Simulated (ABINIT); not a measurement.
# Quasiparticle gap of BeS (F-43m) in ABINIT, part 2 of 3

Wanted: ground state, empty states, screening and self-energy for BeS (F-43m).

ABINIT 10.8.3; PBE and many-body steps on it, plane waves. Known limits of the many-body steps: not at the basis limit; coarse k mesh.

So far. Step 2 (Ground state): The gap is indirect, with the least direct gap 2.55 eV higher.

The database entry behind the starting cell differs from later determinations by our own check (0.1 to 0.3 % short, probably kX units), so it need not match the best structure at ambient conditions.

**3. Bands along the symmetry lines**

Level of this step: DFT, PBE, plane waves, norm-conserving pseudopotentials (ABINIT).

Levels along a band path, at the cheap level, show where the edges lie and whether the meshes to come will hold them.

run.abi

```
acell 3*1.0 Angstrom
rprim 
  0.000000000000 2.425000000000 2.425000000000
  2.425000000000 -0.000000000000 2.425000000000
  2.425000000000 2.425000000000 -0.000000000000
ntypat 2
znucl 4 16
natom 2
typat 1 2
xred 
  0.000000000000 0.000000000000 0.000000000000
  0.250000000000 0.250000000000 0.250000000000
pp_dirpath "pseudos"
pseudos "Be.upf, S.upf"
ecut 38
iscf -2
irdden 1
kptopt 0
nkpt 50
kpt 
  0.00000000 0.00000000 0.00000000
  -0.06250000 -0.06250000 0.00000000
  -0.12500000 -0.12500000 0.00000000
  -0.18750000 -0.18750000 0.00000000
  -0.25000000 -0.25000000 0.00000000
  -0.31250000 -0.31250000 0.00000000
  -0.37500000 -0.37500000 0.00000000
  -0.43750000 -0.43750000 0.00000000
  -0.50000000 -0.50000000 0.00000000
  -0.48437500 -0.48437500 0.03125000
  -0.46875000 -0.46875000 0.06250000
  -0.45312500 -0.45312500 0.09375000
  -0.43750000 -0.43750000 0.12500000
  -0.42187500 -0.42187500 0.15625000
  -0.40625000 -0.40625000 0.18750000
  -0.39062500 -0.39062500 0.21875000
  -0.37500000 -0.37500000 0.25000000
  -0.37500000 0.00000000 0.37500000
  -0.32812500 0.00000000 0.32812500
  -0.28125000 0.00000000 0.28125000
  -0.23437500 0.00000000 0.23437500
  -0.18750000 0.00000000 0.18750000
  -0.14062500 0.00000000 0.14062500
  -0.09375000 0.00000000 0.09375000
  -0.04687500 0.00000000 0.04687500
  0.00000000 0.00000000 0.00000000
  0.00000000 0.00000000 0.06250000
  0.00000000 0.00000000 0.12500000
  0.00000000 0.00000000 0.18750000
  0.00000000 0.00000000 0.25000000
  0.00000000 0.00000000 0.31250000
  0.00000000 0.00000000 0.37500000
  0.00000000 0.00000000 0.43750000
  -0.00000000 -0.00000000 0.50000000
  -0.06250000 -0.03125000 0.46875000
  -0.12500000 -0.06250000 0.43750000
  -0.18750000 -0.09375000 0.40625000
  -0.25000000 -0.12500000 0.37500000
  -0.31250000 -0.15625000 0.34375000
  -0.37500000 -0.18750000 0.31250000
  -0.43750000 -0.21875000 0.28125000
  -0.50000000 -0.25000000 0.25000000
  -0.50000000 -0.28125000 0.21875000
  -0.50000000 -0.31250000 0.18750000
  -0.50000000 -0.34375000 0.15625000
  -0.50000000 -0.37500000 0.12500000
  -0.50000000 -0.40625000 0.09375000
  -0.50000000 -0.43750000 0.06250000
  -0.50000000 -0.46875000 0.03125000
  -0.50000000 -0.50000000 0.00000000
istwfk *1
nband 12
nbdbuf 2
tolwfr 1e-08
nstep 40
prtwf 0
prtvol 0
indata_prefix "in"
outdata_prefix "out"
tmpdata_prefix "tmp"
```

Command:

```sh
OMP_NUM_THREADS=1 mpirun -n 4 abinit run.abi > log
```

Numbers of over 12 decimals in the logs are rounded to 6 here.

Log:

```text
.Version 10.8.3 of ABINIT. v10.8.2 released Aug 2026.

 Symmetries : space group F-4 3 m (#216); Bravais cF (face-center cubic)
[... echo of the input left out ...]
== DATASET  1 ==================================================================
-   mpi_nproc: 4, omp_nthreads: 1 (-1 if OMP is not activated)

--- !DatasetInfo
iteration_state: {dtset: 1, }
dimensions: {natom: 2, nkpt: 50, mband: 12, nsppol: 1, nspinor: 1, nspden: 1, mpw: 2180, }
cutoff_energies: {ecut:  38.0, pawecutdg:  -1.0, }
electrons: {nelect:   1.00000000E+01, charge:   0.00000000E+00, occopt:   1.00000000E+00, tsmear:   1.00000000E-02, }

 Real(R)+Recip(G) space primitive vectors, cartesian coordinates (Bohr,Bohr^-1):
 R(1)=  0.0000000  4.5825859  4.5825859  G(1)= -0.1091087  0.1091087  0.1091087
 R(2)=  4.5825859  0.0000000  4.5825859  G(2)=  0.1091087 -0.1091087  0.1091087
 R(3)=  4.5825859  4.5825859  0.0000000  G(3)=  0.1091087  0.1091087 -0.1091087
 Unit cell volume ucvol=  1.9246946E+02 bohr^3
 Angles (23,13,12)=  6.00000000E+01  6.00000000E+01  6.00000000E+01 degrees

 getcut: wavevector=  0.0000  0.0000  0.0000  ngfft=  36  36  36
         ecut(hartree)=     38.000   => boxcut(ratio)=   2.00180

--- Pseudopotential description ------------------------------------------------
- Be Generated using ONCVPSP code by D. R. Hamann
-  4.00000   4.00000  171031                  znucl, zion, pspdat
12 -101130 1 -1 1358                          pspcod,pspxc,lmax,lloc,mmax
     nproj     2     2     0
  pspatm : epsatm=    3.09777737
         --- l  ekb(1:nproj) -->
             0   -6.963791   -2.566656
             1   -2.597416   -0.573818
 pspatm: atomic psp has been read  and splines computed

- S Generated using ONCVPSP code by D. R. Hamann
- 16.00000   6.00000  171031                  znucl, zion, pspdat
12 -101130 2 -1 1146                          pspcod,pspxc,lmax,lloc,mmax
     nproj     2     2     2
  pspatm : epsatm=    9.01821529
         --- l  ekb(1:nproj) -->
             0    6.763951    0.574108
[...]
pspatm: atomic psp has been read  and splines computed

--------------------------------------------------------------------------------

================================================================================
 prteigrs : about to open file out_EIG
 Non-SCF case, kpt    1 (  0.00000  0.00000  0.00000), residuals and eigenvalues=
  5.03E-09  3.05E-09  1.37E-09  4.81E-09  6.29E-09  1.76E-09  2.63E-09  4.09E-09
  2.33E-09  4.48E-09  5.33E-09  1.71E-06
 -3.4963E+00 -3.6259E-01  1.4045E-01  1.4045E-01  1.4045E-01  3.4860E-01
  3.4860E-01  3.4860E-01  3.5691E-01  6.0540E-01  6.0540E-01  6.8921E-01
 Non-SCF case, kpt    2 ( -0.06250 -0.06250  0.00000), residuals and eigenvalues=
  2.80E-09  7.91E-09  3.81E-09  9.03E-09  9.62E-09  9.61E-09  3.35E-09  6.05E-09
  1.96E-09  4.30E-09  9.13E-09  4.83E-07
 -3.4963E+00 -3.6040E-01  1.3025E-01  1.3428E-01  1.3428E-01  3.4211E-01
[...]
Non-SCF case, kpt    3 ( -0.12500 -0.12500  0.00000), residuals and eigenvalues=
  7.04E-09  1.85E-09  4.99E-09  3.28E-09  4.45E-09  2.59E-09  2.36E-09  3.84E-09
  2.06E-09  4.54E-09  9.82E-09  1.06E-06
[...]
Non-SCF case, kpt   49 ( -0.50000 -0.46875  0.03125), residuals and eigenvalues=
[...]
Non-SCF case, kpt   50 ( -0.50000 -0.50000  0.00000), residuals and eigenvalues=
[...]
-3.4963E+00 -2.8364E-01 -4.3696E-02  4.3492E-02  4.3492E-02  2.5487E-01
  3.2119E-01  6.0865E-01  6.0865E-01  7.1239E-01  7.2915E-01  7.5343E-01

--- !ResultsGS
iteration_state: {dtset: 1, }
comment   : Summary of ground state results
lattice_vectors:
- [  0.0000000,   4.5825859,   4.5825859, ]
- [  4.5825859,  -0.0000000,   4.5825859, ]
- [  4.5825859,   4.5825859,  -0.0000000, ]
lattice_lengths: [   6.48076,    6.48076,    6.48076, ]
lattice_angles: [ 60.000,  60.000,  60.000, ] # degrees, (23, 13, 12)
lattice_volume:   1.9246946E+02
convergence: {deltae:  0.000E+00, res2:  0.000E+00, residm:  9.989E-09, diffor:  0.000E+00, }
etotal    :  -2.50699179E+01
entropy   :   0.00000000E+00
fermie    :   1.40452550E-01
cartesian_stress_tensor: null
pressure_GPa: null
xred      :
- [  0.0000E+00,   0.0000E+00,   0.0000E+00, Be]
- [  2.5000E-01,   2.5000E-01,   2.5000E-01,  S]
cartesian_forces: null
force_length_stats: {min: null, max: null, mean: null, }

 Integrated electronic density in atomic spheres:
 ------------------------------------------------
 Atom  Sphere_radius  Integrated_density
[...]
================================================================================

 ----iterations are completed or convergence reached----

 Mean square residual over all n,k,spin=   46.529E-10; max=  99.888E-10
 reduced coordinates (array xred) for    2 atoms
       0.000000000000      0.000000000000      0.000000000000
       0.250000000000      0.250000000000      0.250000000000

 cartesian coordinates (angstrom) at end:
[...]
length scales=  1.889726125908  1.889726125908  1.889726125908 bohr
              =  1.000000000000  1.000000000000  1.000000000000 angstroms
 prteigrs : about to open file out_EIG
 Eigenvalues (hartree) for nkpt=  50  k points:
 kpt#   1, nband= 12, wtk=  1.00000, kpt=  0.0000  0.0000  0.0000 (reduced coord)
[...]
kpt#   2, nband= 12, wtk=  1.00000, kpt= -0.0625 -0.0625  0.0000 (reduced coord)
[...]
kpt#   3, nband= 12, wtk=  1.00000, kpt= -0.1250 -0.1250  0.0000 (reduced coord)
[...]
kpt#  49, nband= 12, wtk=  1.00000, kpt= -0.5000 -0.4687  0.0313 (reduced coord)
  -3.49633   -0.28357   -0.04313    0.04219    0.04231    0.25804    0.32376    0.60522
   0.60548    0.70512    0.71640    0.75108
 kpt#  50, nband= 12, wtk=  1.00000, kpt= -0.5000 -0.5000  0.0000 (reduced coord)
  -3.49633   -0.28364   -0.04370    0.04349    0.04349    0.25487    0.32119    0.60865
   0.60865    0.71239    0.72915    0.75343

== END DATASET(S) ==============================================================
================================================================================

 -outvars: echo values of variables after computation  --------
            nband          12
             nkpt          50
          spgroup         216
 [... the other variables as echoed above ...]

 Calculation completed.
```

It took 6.2 s on 4 MPI ranks of Arm Neoverse V1, shared host; peak memory 0.26 GiB; 24 s of CPU time.

Numbers from this step:

```yaml
gap: 3.114 eV
k_of_the_valence_top: 0, 0, 0
k_of_the_conduction_bottom: -0.5, -0.5, 0
least_direct_gap: 5.655 eV
```

The gap is 3.114 eV, as in the run before at this level.

The electronic bands at the labelled points (eV, zero at the top of the highest filled band; v1 is the highest filled band, c1 the lowest empty one):

```csv
point,v4,v3,v2,v1,c1,c2,c3,c4
Γ,-13.69,0.00,0.00,0.00,5.66,5.66,5.66,5.89
halfway,-12.80,-2.73,-1.61,-1.61,4.45,6.60,8.69,8.69
X,-11.54,-5.01,-2.64,-2.64,3.11,4.92,12.74,12.74
halfway,-11.53,-4.89,-3.19,-2.52,3.64,5.54,11.99,12.28
U,-11.55,-4.55,-4.09,-2.19,4.36,7.50,10.53,11.34
jump to K,-11.55,-4.55,-4.09,-2.19,4.36,7.50,10.53,11.34
halfway,-12.73,-3.52,-2.14,-0.59,6.32,6.89,7.23,8.66
Γ,-13.69,0.00,0.00,0.00,5.66,5.66,5.66,5.89
halfway,-13.02,-3.30,-0.60,-0.60,5.56,6.56,6.56,9.27
L,-12.08,-5.78,-1.03,-1.03,5.48,6.55,6.55,11.22
halfway,-11.81,-5.25,-2.77,-1.84,6.09,6.58,9.11,10.48
W,-11.49,-4.24,-3.86,-3.34,6.46,8.08,8.44,8.84
halfway,-11.51,-4.77,-3.12,-3.02,4.35,5.95,11.09,11.35
X,-11.54,-5.01,-2.64,-2.64,3.11,4.92,12.74,12.74
```

The electronic bands as a text plot (rows in eV, shown from -8.0 to 9.1 only):

```
    8.8 |     ++            +++++                     +  +++
    8.0 |                     ++ ++        +         +   ++
    7.3 |  +++            +   +++  ++    ++         +   +  ++
    6.6 | +++ ++         +      ++++++  +  +++++++++++++ ++
    5.9 |++     ++      +     ++ ++++++++++++     +++++++  +++
    5.2 | ++++    ++++++   +++               +++++            +++
    4.5 |     ++         ++                                  +
    3.8 |       +++    ++                                     ++
    3.1 |          ++++                                         +
    2.3 |
    1.6 |
    0.9 |
    0.2 |*                         ******
   -0.5 | ***                   ******  *******
   -1.2 |  ***              **** ****    **    *******
   -1.9 |    *****       ***    *          *        ****
   -2.7 |     **  *******     ** **                   * *     ***
   -3.4 |       **     **   **  *           *          *******
   -4.1 |         *      ***  **             **          ***
   -4.8 |          ***********                 *       **   *****
   -5.5 |                                       *******
   -6.2 |
   -6.9 |
   -7.6 |
         Γ           X  U|K            Γ         L        W     X
```

**4. Empty states on the mesh, 4×4×4 mesh, 43 bands**

The sums over transitions need many empty states on a uniform mesh; this step solves for them.

run.abi

```
acell 3*1.0 Angstrom
rprim 
  0.000000000000 2.425000000000 2.425000000000
  2.425000000000 -0.000000000000 2.425000000000
  2.425000000000 2.425000000000 -0.000000000000
ntypat 2
znucl 4 16
natom 2
typat 1 2
xred 
  0.000000000000 0.000000000000 0.000000000000
  0.250000000000 0.250000000000 0.250000000000
pp_dirpath "pseudos"
pseudos "Be.upf, S.upf"
ecut 38
ngkpt 4 4 4
nshiftk 1
shiftk 0 0 0
kptopt 1
chksymbreak 0
iscf -2
irdden 1
istwfk *1
nband 43
nbdbuf 4
tolwfr 1e-09
nstep 60
prtvol 0
indata_prefix "in"
outdata_prefix "out"
tmpdata_prefix "tmp"
```

Log:

```text
.Version 10.8.3 of ABINIT. v10.8.2 released Aug 2026.

 Symmetries : space group F-4 3 m (#216); Bravais cF (face-center cubic)
[... echo of the input left out ...]
== DATASET  1 ==================================================================
-   mpi_nproc: 4, omp_nthreads: 1 (-1 if OMP is not activated)

--- !DatasetInfo
iteration_state: {dtset: 1, }
dimensions: {natom: 2, nkpt: 8, mband: 43, nsppol: 1, nspinor: 1, nspden: 1, mpw: 2180, }
cutoff_energies: {ecut:  38.0, pawecutdg:  -1.0, }
electrons: {nelect:   1.00000000E+01, charge:   0.00000000E+00, occopt:   1.00000000E+00, tsmear:   1.00000000E-02, }

 Real(R)+Recip(G) space primitive vectors, cartesian coordinates (Bohr,Bohr^-1):
 R(1)=  0.0000000  4.5825859  4.5825859  G(1)= -0.1091087  0.1091087  0.1091087
 R(2)=  4.5825859  0.0000000  4.5825859  G(2)=  0.1091087 -0.1091087  0.1091087
 R(3)=  4.5825859  4.5825859  0.0000000  G(3)=  0.1091087  0.1091087 -0.1091087
 Unit cell volume ucvol=  1.9246946E+02 bohr^3
 Angles (23,13,12)=  6.00000000E+01  6.00000000E+01  6.00000000E+01 degrees

 getcut: wavevector=  0.0000  0.0000  0.0000  ngfft=  36  36  36
         ecut(hartree)=     38.000   => boxcut(ratio)=   2.00180

--- Pseudopotential description ------------------------------------------------
- Be Generated using ONCVPSP code by D. R. Hamann
-  4.00000   4.00000  171031                  znucl, zion, pspdat
12 -101130 1 -1 1358                          pspcod,pspxc,lmax,lloc,mmax
     nproj     2     2     0
  pspatm : epsatm=    3.09777737
         --- l  ekb(1:nproj) -->
             0   -6.963791   -2.566656
             1   -2.597416   -0.573818
 pspatm: atomic psp has been read  and splines computed

- S Generated using ONCVPSP code by D. R. Hamann
- 16.00000   6.00000  171031                  znucl, zion, pspdat
12 -101130 2 -1 1146                          pspcod,pspxc,lmax,lloc,mmax
     nproj     2     2     2
  pspatm : epsatm=    9.01821529
         --- l  ekb(1:nproj) -->
             0    6.763951    0.574108
[...]
pspatm: atomic psp has been read  and splines computed

--------------------------------------------------------------------------------

================================================================================
 prteigrs : about to open file out_EIG
 Non-SCF case, kpt    1 (  0.00000  0.00000  0.00000), residuals and eigenvalues=
  8.21E-10  4.68E-10  8.25E-11  1.75E-10  5.45E-10  5.88E-11  1.59E-10  7.48E-10
  7.73E-10  5.95E-11  2.47E-10  5.74E-10  3.15E-11  2.75E-10  4.84E-10  6.25E-10
  9.22E-11  1.54E-10  6.17E-10  7.54E-11  9.34E-11  4.01E-10  5.62E-11  2.77E-10
[...]
-3.4963E+00 -3.6259E-01  1.4045E-01  1.4045E-01  1.4045E-01  3.4860E-01
  3.4860E-01  3.4860E-01  3.5691E-01  6.0540E-01  6.0540E-01  6.8921E-01
  7.4886E-01  7.4886E-01  7.4886E-01  9.3957E-01  1.1893E+00  1.1893E+00
  1.1893E+00  1.3611E+00  1.3611E+00  1.3611E+00  1.4033E+00  1.4033E+00
  1.6207E+00  1.6207E+00  1.6207E+00  1.9593E+00  1.9593E+00  1.9593E+00
  1.9681E+00  1.9715E+00  1.9715E+00  2.0288E+00  2.0288E+00  2.0288E+00
  2.2247E+00  2.2247E+00  2.2247E+00  2.3503E+00  2.3512E+00  2.3546E+00
  2.3557E+00
 prteigrs : prtvol=0 or 1, do not print more k-points.

--- !ResultsGS
iteration_state: {dtset: 1, }
comment   : Summary of ground state results
lattice_vectors:
- [  0.0000000,   4.5825859,   4.5825859, ]
- [  4.5825859,  -0.0000000,   4.5825859, ]
- [  4.5825859,   4.5825859,  -0.0000000, ]
lattice_lengths: [   6.48076,    6.48076,    6.48076, ]
lattice_angles: [ 60.000,  60.000,  60.000, ] # degrees, (23, 13, 12)
lattice_volume:   1.9246946E+02
convergence: {deltae:  0.000E+00, res2:  0.000E+00, residm:  9.976E-10, diffor:  0.000E+00, }
etotal    :  -2.50699179E+01
entropy   :   0.00000000E+00
fermie    :   1.40452550E-01
cartesian_stress_tensor: null
pressure_GPa: null
xred      :
- [  0.0000E+00,   0.0000E+00,   0.0000E+00, Be]
- [  2.5000E-01,   2.5000E-01,   2.5000E-01,  S]
cartesian_forces: null
force_length_stats: {min: null, max: null, mean: null, }

 Integrated electronic density in atomic spheres:
 ------------------------------------------------
 Atom  Sphere_radius  Integrated_density
[...]
================================================================================

 ----iterations are completed or convergence reached----

 Mean square residual over all n,k,spin=   35.468E-11; max=  99.764E-11
 reduced coordinates (array xred) for    2 atoms
[...]
0.250000000000      0.250000000000      0.250000000000

 cartesian coordinates (angstrom) at end:
    1      0.000000     0.000000     0.000000
    2      1.212500     1.212500     1.212500
 length scales=  1.889726125908  1.889726125908  1.889726125908 bohr
              =  1.000000000000  1.000000000000  1.000000000000 angstroms
 prteigrs : about to open file out_EIG
 Eigenvalues (hartree) for nkpt=   8  k points:
 kpt#   1, nband= 43, wtk=  0.01563, kpt=  0.0000  0.0000  0.0000 (reduced coord)
[...]
1.62066    1.62066    1.62066    1.95925    1.95925    1.95925    1.96813    1.97148
   1.97148    2.02882    2.02882    2.02882    2.22469    2.22469    2.22469    2.35031
   2.35118    2.35456    2.35569
 prteigrs : prtvol=0 or 1, do not print more k-points.

== END DATASET(S) ==============================================================
================================================================================

 -outvars: echo values of variables after computation  --------
            nband          43
             nkpt           8
          spgroup         216
 [... the other variables as echoed above ...]

 Calculation completed.
```

The job ended after 4.9 s (4 MPI ranks; peak memory 0.25 GiB; 19 s of CPU time).

This step gave:

```yaml
gap: 3.114 eV
k_of_the_valence_top: 0, 0, 0
k_of_the_conduction_bottom: 0.5, 0.5, 0
least_direct_gap: 5.664 eV
k_points_computed: 8
lowest_point_of_the_top_converged_band_above_the_valence_top: 53.1746 eV
```

On this mesh the gap is 3.114 eV.

**5. Screening, 4×4×4 mesh, 39 bands, screening to 130.6 eV**

The RPA dielectric matrix is built and inverted for each q.

This step: RPA screening on PBE, plane waves, norm-conserving pseudopotentials.

Edit run.abi of step 4 so:

```diff
@@ -20,10 +20,11 @@
 chksymbreak 0
-iscf -2
-irdden 1
 istwfk *1
-nband 43
-nbdbuf 4
-tolwfr 1e-09
-nstep 60
-prtvol 0
+occopt 1
+irdwfk 1
+optdriver 3
+nband 39
+ecuteps 4.8
+inclvkb 2
+awtr 1
+symchi 1
 indata_prefix "in"
```

Log:

```text
.Version 10.8.3 of ABINIT. v10.8.2 released Aug 2026.

 Symmetries : space group F-4 3 m (#216); Bravais cF (face-center cubic)
[... echo of the input left out ...]
== DATASET  1 ==================================================================
-   mpi_nproc: 4, omp_nthreads: 1 (-1 if OMP is not activated)

--- !DatasetInfo
iteration_state: {dtset: 1, }
dimensions: {natom: 2, nkpt: 8, mband: 39, nsppol: 1, nspinor: 1, nspden: 1, mpw: 2180, }
cutoff_energies: {ecut:  38.0, pawecutdg:  -1.0, }
electrons: {nelect:   1.00000000E+01, charge:   0.00000000E+00, occopt:   1.00000000E+00, tsmear:   1.00000000E-02, }

 SCREENING: Calculation of the susceptibility and dielectric matrices

 Based on a program developped by R.W. Godby, V. Olevano, G. Onida, and L. Reining.
 Incorporated in ABINIT by V. Olevano, G.-M. Rignanese, and M. Torrent.
.Using double precision arithmetic ; gwpc =  8

[... cell and pseudopotentials left out ...]
--------------------------------------------------------------------------------

 ==== K-mesh for the wavefunctions ====
 Number of points in the irreducible wedge :     8
[... list of points left out ...]
 Together with 24 symmetry operations and time-reversal symmetry
 yields    64 points in the full Brillouin Zone.

 ==== Q-mesh for the screening function ====
 Number of points in the irreducible wedge :     8
[... list of points left out ...]
 Together with 24 symmetry operations and time-reversal symmetry
 yields    64 points in the full Brillouin Zone.

 setmesh: FFT mesh size selected  =    25x   25x   25
          total number of points  =        15625

 vcoul_init : cutoff-mode = AUXILIARY_FUNCTION
 q-points for optical limit:   1
     1)      0.000010    0.000020    0.000030

- screening: taking advantage of time-reversal symmetry
- Maximum band index for partially occupied states nbvw = 5
- Remaining bands to be divided among processors   nbcw = 34
- Number of bands treated by each node ~8

 Number of electrons calculated from density =   10.0000; Expected =   10.0000
 average of density, n =  0.051956
 r_s =    1.6625
 omega_plasma =   21.9874 [eV]

 calculating chi0 at frequencies [eV] :
  1    0.000000E+00    0.000000E+00
  2    0.000000E+00    2.198744E+01

--------------------------------------------------------------------------------
  q-point number  1        q = ( 0.000000, 0.000000, 0.000000) [r.l.u.]
--------------------------------------------------------------------------------
[... chi0 elements left out ...]
 For q-point:  0.000010 0.000020 0.000030
  dielectric constant =   5.7408
  dielectric constant without local fields =   6.6437

  Average fulfillment of the sum rule on Im[epsilon] for q-point    1 :     62.58  [%]
[... wings left out ...]
  q-point number  2        q = ( 0.250000, 0.000000, 0.000000) [r.l.u.]
--------------------------------------------------------------------------------
[... chi0 elements left out ...]
  Average fulfillment of the sum rule on Im[epsilon] for q-point    2 :     75.74  [%]

 [... 6 further q-points ...]
```

Run time: 3.9 s. Hardware: 4 MPI ranks; peak memory 0.4 GiB.

Numbers from this step:

```yaml
eps_infinity_with_local_fields_on_this_mesh_along_the_program_s_q_direction: 5.741
the_same_without_local_fields: 6.644
plasma_frequency: 21.99 eV
plane_waves_in_the_screening_matrix: 113
```

Local fields lower ε∞ by 14 %. On a Γ-centred mesh this coarse the value itself is usually too large, while a short band sum pulls it down.

[end of part 2 of 3]

[Paths, hosts, dates, memory and timing lines, banners, echoed tables and standing remarks are left out of the program output.]

[Logs are printed without paths, hosts, clocks, repeated set-up lines and the standing remarks that a program may print on its own settings, such as how far it seeks lower states.]

[Runs of the session that timed out or met a known fault of the program may be left out.]

[Hosts, paths, dates, database ids (printed as entryN), source tags and the programs' standing remarks are cut or masked in the printed files.]

[G0W0 gaps are taken among the corrected bands and points alone; a level outside them can change the order at an edge.]

[Where the unnamed code stands beside ABINIT at settings called matched, ABINIT's density can come from a denser mesh and the files from another edition; pairs whose starting gaps differed by over 0.03 eV were left out, so agreement reads better than it is.]
